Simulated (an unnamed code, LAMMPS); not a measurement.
**69In2O3-31Ga2O3 (mol %) with crystalline order left by the classical run (80 atoms): a short ab initio trajectory**

Wanted: a short trajectory of 69In2O3-31Ga2O3 (mol %) with crystalline order left by the classical run (80 atoms) with its pair distributions.

Calculated with the unnamed code; Kohn-Sham DFT, r2SCAN, PAW (set soft_2), plane waves.

## (1) Starting point

The cell holds 80 atoms: 22 In, 10 Ga and 48 O. Its edges and angles: a = 10.118 Å, b = 10.118 Å, c = 10.118 Å, α = 90.0°, β = 90.0°, γ = 90.0°. 80 atoms (22 Sc, 10 Fe, 48 O) placed at random at 3.87 g/cm³, melted at 5000 K for 10 ps at fixed volume with the Morse and Coulomb pair potential with partial charges (Pedone, Malavasi, Menziani, Cormack and Segre, J. Phys. Chem. B 110, 11780 (2006)). Quenched from 5000 K to 300 K at 20 K/ps and fixed volume, held 10 ps at zero pressure, then minimised at fixed cell. Then Sc was replaced by In, Fe was replaced by Ga and the cell scaled by 1.027 (the potential has no terms for the new elements, so the cell is a start for a DFT relaxation).

What the set-up can't give: The quench rate of 20 K/ps far exceeds what a furnace or splat quench reaches, so expect more defects and frozen-in strain than in a real sample. The starting topology of bonds comes from the classical model. The Brillouin zone is sampled at Γ only, in a cell whose shortest periodic width is 10 Å.

## (2) The classical run that made the cell

A classical potential makes the cell.

This step: classical MD, Morse and Coulomb pair potential with partial charges (Pedone, Malavasi, Menziani, Cormack and Segre, J. Phys. Chem. B 110, 11780 (2006)) (LAMMPS 22 Jul 2025 - Update 4).

in.lmp

```
# melt-quench of Sc22Fe10O48
units metal
atom_style charge
boundary p p p
region box block 0 9.9766 0 9.9766 0 9.9766
create_box 3 box
mass 1 44.9559   # Sc
mass 2 55.8450   # Fe
mass 3 15.9990   # O
create_atoms 1 random 22 819187 NULL overlap 1.5 maxtry 2000
create_atoms 2 random 10 819194 NULL overlap 1.5 maxtry 2000
create_atoms 3 random 48 819201 NULL overlap 1.5 maxtry 2000
pair_style hybrid/overlay pedone 5.5 coul/long 8.0
pair_coeff * * coul/long
pair_coeff 1 3 pedone 0.000333 3.144445 3.200000 2.6   # Sc-O
pair_coeff 2 3 pedone 0.418981 1.620376 2.382183 2   # Fe-O
pair_coeff 3 3 pedone 0.042395 1.379316 3.618701 22   # O-O
set type 1 charge 1.8
set type 2 charge 1.8
set type 3 charge -1.2
kspace_style pppm 1.0e-4
neigh_modify delay 0 every 1 check yes
thermo_style custom step time temp pe press density
thermo_modify norm yes
timestep 0.002
thermo 100
min_style cg
minimize 1e-4 1e-4 200 2000
reset_timestep 0
velocity all create 5000 819188 mom yes dist gaussian
fix lim all nve/limit 0.05
fix lan all langevin 5000 5000 0.2 819189 zero yes
thermo 500
run 1000 post no
# [... 10 lines left out ...]
thermo 1666
fix md all npt temp 300 300 0.2 iso 0 0 2
run 5000 post no
unfix md
thermo 100
min_style cg
minimize 0 1e-3 2000 20000
write_dump all custom glass.dump id type xs ys zs modify sort id
```

Run with:

```console
lmp -in in.lmp -log none -nocite
```

Numbers of over 12 decimals in the logs are rounded to 6 here.

The program printed:

```text
LAMMPS (22 Jul 2025 - Update 4)
Created orthogonal box = (0 0 0) to (9.9766 9.9766 9.9766)
Created 22 atoms
Created 10 atoms
Created 48 atoms
PPPM initialization ...
  G vector (1/distance) = 0.37365922
  grid = 10 10 10
  estimated relative force accuracy = 8.0519038e-05
   Step          Time           Temp          PotEng         Press         Density
         0   0              0             -0.76753666     1402978.9      3.8719824
        73   0.146          0             -11.782962      7737.6836      3.8719824
Minimization stats:
  Stopping criterion = energy tolerance
  Energy initial, next-to-last, final =
    -0.767536664262874  -11.7818173974771  -11.7829619394156
  Force two-norm initial, final = 322.10333 1.4465882
  Iterations, force evaluations = 73 89
   Step          Time           Temp          PotEng         Press         Density
         0   0              5000          -11.782962      62658.015      3.8719824
       500   1              2042.4908     -11.471778      50409.702      3.8719824
      1000   2              2330.8101     -11.583798      60810.779      3.8719824
   Step          Time           Temp          PotEng         Press         Density
[... 2 lines left out ...]
      2499   4.998          4629.2007     -11.133601      126093.32      3.8719824
      3332   6.664          4826.5502     -11.127241      157339.22      3.8719824
      4165   8.33           5487.1189     -11.099204      180528.03      3.8719824
      4998   9.996          4517.3633     -11.118701      133027.88      3.8719824
      5831   11.662         5621.149      -11.13687       132306.84      3.8719824
[... 1 line left out ...]
   Step          Time           Temp          PotEng         Press         Density
[... 12 lines left out ...]
   Step          Time           Temp          PotEng         Press         Density
[... 3 lines left out ...]
    128282   256.564        277.44379     -11.939507     -3299.9846      4.0297231
    128500   257            280.17761     -11.94974      -3835.6482      4.0212259
   Step          Time           Temp          PotEng         Press         Density
    128500   257            280.17761     -11.949734     -3829.3423      4.0212259
    128514   257.028        280.17761     -11.98238      -14647.629      4.0212259
Minimization stats:
  Stopping criterion = linesearch alpha is zero
  Energy initial, next-to-last, final =
       -11.94973377377  -11.9823798731225  -11.9823798731225
  Force two-norm initial, final = 9.7813083 0.26163103
  Iterations, force evaluations = 14 59
```

## (3) Single point at the start

A single point comes first, to see the forces before anything moves.

input.yaml

```yaml
crystal:
  lattice:
    - [10.11761, 0.0, 0.0]
    - [0.0, 10.11761, 0.0]
    - [0.0, 0.0, 10.11761]
  atoms:
    - { symbol: In, position: [0.77305, 0.65795, 0.01991] }
    - { symbol: In, position: [0.50637, 0.95252, 0.71718] }
    - { symbol: In, position: [0.784, 0.4676, 0.25694] }
    - { symbol: In, position: [0.12475, 0.62681, 0.1679] }
    - { symbol: In, position: [0.76751, 0.13924, 0.23484] }
    - { symbol: In, position: [0.29495, 0.12393, 0.96068] }
    - { symbol: In, position: [0.77927, 0.45313, 0.74637] }
    - { symbol: In, position: [0.7845, 0.12087, 0.75978] }
    - { symbol: In, position: [0.65894, 0.8035, 0.40501] }
    - { symbol: In, position: [0.28692, 0.77624, 0.49105] }
    - { symbol: In, position: [0.02217, 0.29547, 0.03353] }
    - { symbol: In, position: [0.50057, 0.63343, 0.20093] }
    - { symbol: In, position: [0.29388, 0.94786, 0.22757] }
    - { symbol: In, position: [0.78056, 0.79434, 0.74094] }
    - { symbol: In, position: [0.50778, 0.29281, 0.72301] }
    - { symbol: In, position: [0.05208, 0.29293, 0.75257] }
    - { symbol: In, position: [0.25831, 0.12531, 0.48498] }
    - { symbol: In, position: [0.25668, 0.46307, 0.48034] }
    - { symbol: In, position: [0.96702, 0.94651, 0.32772] }
    - { symbol: In, position: [0.54766, 0.1502, 0.43218] }
    - { symbol: In, position: [0.00334, 0.94563, 0.98888] }
    - { symbol: In, position: [0.98224, 0.6371, 0.48632] }
    - { symbol: Ga, position: [0.97343, 0.28648, 0.4745] }
    - { symbol: Ga, position: [0.04481, 0.61261, 0.7723] }
    - { symbol: Ga, position: [0.29487, 0.46454, 0.96254] }
    - { symbol: Ga, position: [0.59682, 0.31601, 0.03115] }
    - { symbol: Ga, position: [0.28796, 0.78764, 0.94797] }
    - { symbol: Ga, position: [0.54413, 0.45598, 0.4461] }
    - { symbol: Ga, position: [0.59134, 0.95324, 0.0348] }
    - { symbol: Ga, position: [0.09521, 0.95145, 0.68382] }
    - { symbol: Ga, position: [0.50598, 0.62111, 0.72785] }
    - { symbol: Ga, position: [0.28434, 0.2974, 0.22376] }
    - { symbol: O, position: [0.42479, 0.78055, 0.81357] }
    - { symbol: O, position: [0.11837, 0.76203, 0.62688] }
    - { symbol: O, position: [0.40481, 0.28776, 0.53641] }
    - { symbol: O, position: [0.14272, 0.83253, 0.12047] }
    - { symbol: O, position: [0.67495, 0.94941, 0.85371] }
    - { symbol: O, position: [0.61392, 0.45289, 0.62104] }
    - { symbol: O, position: [0.39226, 0.95098, 0.0457] }
    - { symbol: O, position: [0.63984, 0.60074, 0.35599] }
    - { symbol: O, position: [0.16099, 0.63062, 0.3785] }
    - { symbol: O, position: [0.16399, 0.29402, 0.39539] }
    - { symbol: O, position: [0.62479, 0.13305, 0.086] }
    - { symbol: O, position: [0.4302, 0.46224, 0.825] }
    - { symbol: O, position: [0.33914, 0.63331, 0.08055] }
    - { symbol: O, position: [0.11361, 0.45774, 0.63243] }
    - { symbol: O, position: [0.19522, 0.29762, 0.89384] }
    - { symbol: O, position: [0.11707, 0.13993, 0.62987] }
    - { symbol: O, position: [0.35021, 0.95999, 0.57894] }
    - { symbol: O, position: [0.91319, 0.45613, 0.4152] }
    - { symbol: O, position: [0.43317, 0.12399, 0.81562] }
    - { symbol: O, position: [0.67662, 0.29796, 0.85243] }
    - { symbol: O, position: [0.6496, 0.30875, 0.34574] }
    - { symbol: O, position: [0.87404, 0.28561, 0.64869] }
    - { symbol: O, position: [0.65184, 0.99928, 0.34343] }
    - { symbol: O, position: [0.37642, 0.12582, 0.31247] }
    - { symbol: O, position: [0.9197, 0.76934, 0.90371] }
    - { symbol: O, position: [0.15827, 0.42631, 0.12768] }
    - { symbol: O, position: [0.9013, 0.95564, 0.68464] }
    - { symbol: O, position: [0.91489, 0.607, 0.15995] }
    - { symbol: O, position: [0.61597, 0.79811, 0.60921] }
    - { symbol: O, position: [0.95665, 0.14216, 0.89438] }
    - { symbol: O, position: [0.39516, 0.45492, 0.31499] }
    - { symbol: O, position: [0.6184, 0.12079, 0.62356] }
    - { symbol: O, position: [0.68079, 0.62572, 0.8365] }
    - { symbol: O, position: [0.86909, 0.79111, 0.41233] }
    - { symbol: O, position: [0.91334, 0.13494, 0.38469] }
    - { symbol: O, position: [0.1654, 0.13673, 0.12378] }
    - { symbol: O, position: [0.16143, 0.94824, 0.39326] }
    - { symbol: O, position: [0.63938, 0.49569, 0.10019] }
    - { symbol: O, position: [0.38996, 0.60298, 0.56006] }
    - { symbol: O, position: [0.87791, 0.98112, 0.14592] }
    - { symbol: O, position: [0.40323, 0.30593, 0.06391] }
    - { symbol: O, position: [0.41559, 0.79648, 0.32216] }
    - { symbol: O, position: [0.62904, 0.77936, 0.1083] }
    - { symbol: O, position: [0.17318, 0.9469, 0.86455] }
    - { symbol: O, position: [0.1834, 0.62478, 0.88854] }
    - { symbol: O, position: [0.95319, 0.44369, 0.87207] }
    - { symbol: O, position: [0.88172, 0.62201, 0.66471] }
    - { symbol: O, position: [0.85177, 0.30563, 0.14474] }
kpoints:
  mp_grid: { grid: [1, 1, 1] }
hamiltonian:
  xc: r2scan
scf:
  occupations: { method: fermi_dirac, width: 0.025 }
output:
  forces: true
```

Run with:

```console
dft run input.yaml --threads 4 --pin off --max-ram 8192MiB --backend cpu --events-out ev --progress --plain --runs-dir out
```

The program printed:

```text
Engine: dft, aarch64-unknown-linux-gnu
Pseudopotentials: kind: paw
Pseudopotential: In, paw, valence charge 13, recommended cutoff 500 eV (meta_gga), In.paw
Pseudopotential: Ga, paw, valence charge 13, recommended cutoff 500 eV (meta_gga), Ga.paw
Pseudopotential: O, paw, valence charge 6, recommended cutoff 500 eV (meta_gga), O.paw
Functional definition: r2SCAN
  parameter k0 = 0.174
  parameter k1 = 0.065
  parameter a1 = 4.9479
  exchange = r2scan_x(k0 = k0, k1 = k1, a1 = a1)
  correlation = r2scan_c
Crystal: 80 atoms, lattice volume = 1035.700 Å³
Basis set: ecut = 500 eV, 26193 PW (Γ), exchange–correlation on 300×300×300 points (64 copies of the dense FFT grid, shifted against one another)
Bands: 432, of which v1, the nominal top of the filled ones, is band 352 counted from 1 (351 counted from 0)
Symmetry: 1 space group operations
Space group: P1 (ITA 1), of the structure as read, at distance tolerance 1.0e-4 Å
k-points: 1
Non-local potential: In, projectors of the file, l = 0: 2, l = 1: 2, l = 2: 2, l = 3: 2
Non-local potential: Ga, projectors of the file, l = 0: 2, l = 1: 2, l = 2: 3, l = 3: 1
Non-local potential: O, projectors of the file, l = 0: 2, l = 1: 2, l = 2: 1
PAW form: soft (Blöchl's): semilocal exchange-correlation on the pseudo side does not see the compensation charge
PAW frozen core: In, regenerated for the run's functional (the file was generated under x = pbe(κ = 0.804, μ = 0.219515), c = pbe(β = 0.066725))
PAW frozen core: Ga, regenerated for the run's functional (the file was generated under x = pbe(κ = 0.804, μ = 0.219515), c = pbe(β = 0.066725))
PAW frozen core: O, regenerated for the run's functional (the file was generated under x = pbe(κ = 0.804, μ = 0.219515), c = pbe(β = 0.066725))
PAW one-centre angular grid: In, 590 points (default); XC on 289 of its mesh's 2783 points in the sphere
PAW one-centre angular grid: Ga, 590 points (default); XC on 160 Gauss nodes
PAW one-centre angular grid: O, 302 points (default); XC on 160 Gauss nodes
Initial density: superposition of atomic densities (neutral atoms: chi_scale 0, normalization atom), corrected by the library's trained network
Initial wavefunctions: pseudopotential atomic-orbital guess
Functional: x = r2scan, c = r2scan; τ floored in thin density (d = 2e-4 eV/Å³)
SCF iter   1: F=—  HF=-188668.176684 eV  |F-HF|=—  |Δ(HF+E_count)|=         —  Δρ=1.31e-2  dr2=1.25e0  dr2_τ=2.61e0  ethr=1.77e-3  ⟨swp⟩=6.0  Hψ=1605  notcnv=0  defer=1
preconditioner: auto → Resta (q_TF=auto, 2.558 Å⁻¹)  ε∞=4.1  [insulator: Δε(μ)=1.471 eV  Ē_g=17.266 eV  σ=0.025 eV  W_gap=1.00  n_scr=256 (ndim 8)  ℏωp=30.6 eV  f_vac=0.047  D(μ)=0.00/eV (n_scr^D=0)  ε∞_Penn≈4.1]
SCF iter   2: F=—  HF=-188669.209607 eV  |F-HF|=—  |Δ(HF+E_count)|=    1.03e0  Δρ=6.74e-3  dr2=2.73e-1  dr2_τ=2.05e-2  ethr=1.78e-4  ⟨swp⟩=2.0  Hψ=855  notcnv=0  defer=73
SCF iter   3: F=—  HF=-188669.194450 eV  |F-HF|=—  |Δ(HF+E_count)|=   1.52e-2  Δρ=2.00e-3  dr2=2.61e-2  dr2_τ=2.47e-3  ethr=3.87e-5  ⟨swp⟩=2.0  Hψ=510  notcnv=0  defer=49
automatic band count: iteration 3 solves 408 bands in place of 432: the levels show a gap, and the empty bands left out lie too high to hold charge; the band table lists the bands solved (type scf.n_extra_bands for more)
SCF iter   4: F=—  HF=-188669.190889 eV  |F-HF|=—  |Δ(HF+E_count)|=   3.56e-3  Δρ=5.92e-4  dr2=3.32e-3  dr2_τ=5.58e-4  ethr=3.70e-6  ⟨swp⟩=2.0  Hψ=718  notcnv=0  defer=49
SCF iter   5: F=—  HF=-188669.190577 eV  |F-HF|=—  |Δ(HF+E_count)|=   3.12e-4  Δρ=2.13e-4  dr2=3.98e-4  dr2_τ=4.68e-5  ethr=4.71e-7  ⟨swp⟩=2.0  Hψ=711  notcnv=0  defer=49
SCF iter   6: F=—  HF=-188669.190722 eV  |F-HF|=—  |Δ(HF+E_count)|=   1.45e-4  Δρ=9.46e-5  dr2=8.87e-5  dr2_τ=1.02e-5  ethr=5.66e-8  ⟨swp⟩=2.0  Hψ=680  notcnv=0  defer=49
SCF iter   7: F=—  HF=-188669.188791 eV  |F-HF|=—  |Δ(HF+E_count)|=   1.93e-3  Δρ=3.55e-5  dr2=1.21e-5  dr2_τ=1.55e-6  ethr=1.26e-8  ⟨swp⟩=2.0  Hψ=729  notcnv=0  defer=49
SCF iter   8: F=—  HF=-188669.188792 eV  |F-HF|=—  |Δ(HF+E_count)|=   3.06e-7  Δρ=1.16e-5  dr2=1.62e-6  dr2_τ=1.27e-7  ethr=1.72e-9  ⟨swp⟩=2.0  Hψ=682  notcnv=0  defer=49
SCF iter   9: F=—  HF=-188669.188792 eV  |F-HF|=—  |Δ(HF+E_count)|=   3.52e-7  Δρ=6.05e-6  dr2=3.33e-7  dr2_τ=4.36e-8  ethr=2.30e-10  ⟨swp⟩=2.0  Hψ=708  notcnv=0  defer=49
SCF iter  10: F=-188669.188792 eV  HF=-188669.188792 eV  |F-HF|=4.37e-8  |Δ(HF+E_count)|=   8.29e-9  Δρ=3.14e-6  dr2=8.51e-8  dr2_τ=1.43e-8  ethr=1.42e-11  ⟨swp⟩=4.0  Hψ=1255  notcnv=0
SCF 1 converged in 10 iterations: F = -188669.188792 eV  dr2 = 8.51e-8
  greatest PAW one-centre occupation: 0.997 electrons in one spin orbital (limit 2), on the Ga atom at site 31 (counted from 0), in its partial waves of l = 2
SCF converged after 10 iterations
Free energy (F): -188669.188792 eV
Harris-Foulkes:  -188669.188792 eV  (|F-HF|=4.37e-8)
Internal energy: -188669.188792 eV  (E = F + TS)
E sigma→0 (E₀):  -188669.188792 eV
Fermi energy:    8.125245 eV
--- Per-component energies (eV) ---
  E_band       = -1290.560201
  E_kinetic    = 14958.139574
  E_local      = -59325.879039  (includes V_loc(G=0)·N_el)
  E_nonlocal   = 14827.085956
  E_hartree    = 24473.931778
  E_xc         = -8485.304944
  E_vxc        = -7896.120924  (∫ρ·V_xc dr)
  E_paw        = -120027.781194  (= ΣΔE_a)
  E_vpaw       = -13307.318955  (= ΣTr[D̂ρ^β])
  E_aug_tail   = 0.047860  (compensation charges beyond the density's cutoff)
  E_vtau       = 505.630013  (kinetic-family band-sum trace: ∫τ·v_τ [+ j·A + Jᵃ·Aᵃ] dr)
  E_ewald      = -55102.606928
  E_core_change = 13.178146  (= ΣΔE_core)
  E_smearing   = -0.000000  (= −TS)
  E_closure    = 0.000000  (closes the sum)
  Σ components = -188669.188792   (vs F -188669.188792, Δ=0.00e0)
--- Forces (eV/Å), atoms counted from 1 ---
  atom   1  In     0.77516640     0.40066914    -0.17701019
  atom   2  In    -0.83082287     0.30726444    -0.17496260
  atom   3  In     0.85114301    -0.57908898     0.08398086
  atom   4  In    -0.18077611     0.22458958    -0.12239227
  atom   5  In     0.45243522     0.44204437    -0.44397165
  atom   6  In     0.20163580     0.37805459    -0.65922683
  atom   7  In     0.46733653     0.23660301     0.22657648
  atom   8  In     0.46044815    -0.40320154     0.10541527
  atom   9  In    -0.23556390     0.84921019     0.25417756
  atom  10  In     0.37262504     0.26816088     0.32680464
  atom  11  In    -0.54037107    -0.15524332     0.66253726
  atom  12  In    -1.18181825    -0.05126765    -0.26385108
  atom  13  In    -0.04717484    -0.10265590     0.00430945
  atom  14  In     0.64499956     0.28077134    -0.08382305
[...]
atom  79  O      1.05386583    -0.02185479     0.51287595
  atom  80  O     -0.18350744     0.03074471    -0.18065235
  max |Σ_I F_I| component: 3.76e-5 eV/Å
```

Wall time 30 s (4 threads of Arm Neoverse V2, shared host); peak memory 3 GiB.

Reading the cycles: dr2 is the Hartree energy of the density residual (eV), the measure of convergence; HF is the Harris–Foulkes estimate of the energy, which meets the free energy F at convergence.

Numbers from this run:

| Property | Result |
| --- | --- |
| free energy | -188669.1888 eV |
| free energy per atom | -2358.3649 eV/atom |
| SCF cycles | 10 |
| r.m.s. force component | 0.5268 eV/Å |
| longest force | 1.791 eV/Å |
| Fermi energy | 8.125 eV |

The r.m.s. force component of 0.53 eV/Å sets the starting point.

Neighbours are counted within 2.77 Å (O-In), 2.50 Å (O-Ga), 2.90 Å (In-In).

Length of the force by element and coordination:

```csv
element,coordination,atoms,mean length of the force (eV/Å),spread,least,most
Ga,all,10,0.796,0.330,0.313,1.36
Ga,4,4,0.818,0.322,0.470,1.15
Ga,6,6,0.781,0.334,0.313,1.36
In,all,22,0.702,0.294,0.113,1.21
In,4,1,0.654,0,0.654,0.654
In,5,5,0.567,0.276,0.313,0.917
In,6,14,0.726,0.309,0.113,1.21
In,7,2,0.898,0.0294,0.869,0.928
O,all,48,0.882,0.434,0.259,1.79
O,3,16,0.789,0.480,0.259,1.79
O,4,31,0.946,0.396,0.273,1.50
O,5,1,0.403,0,0.403,0.403
```

(Continued in part 2 of 3.)

[Logs are printed without paths, hosts, clocks, repeated set-up lines and the standing remarks that a program may print on its own settings, such as how far it seeks lower states.]

[Hosts, paths, dates, database ids (printed as entryN), source tags and the programs' standing remarks are cut or masked in the printed files.]
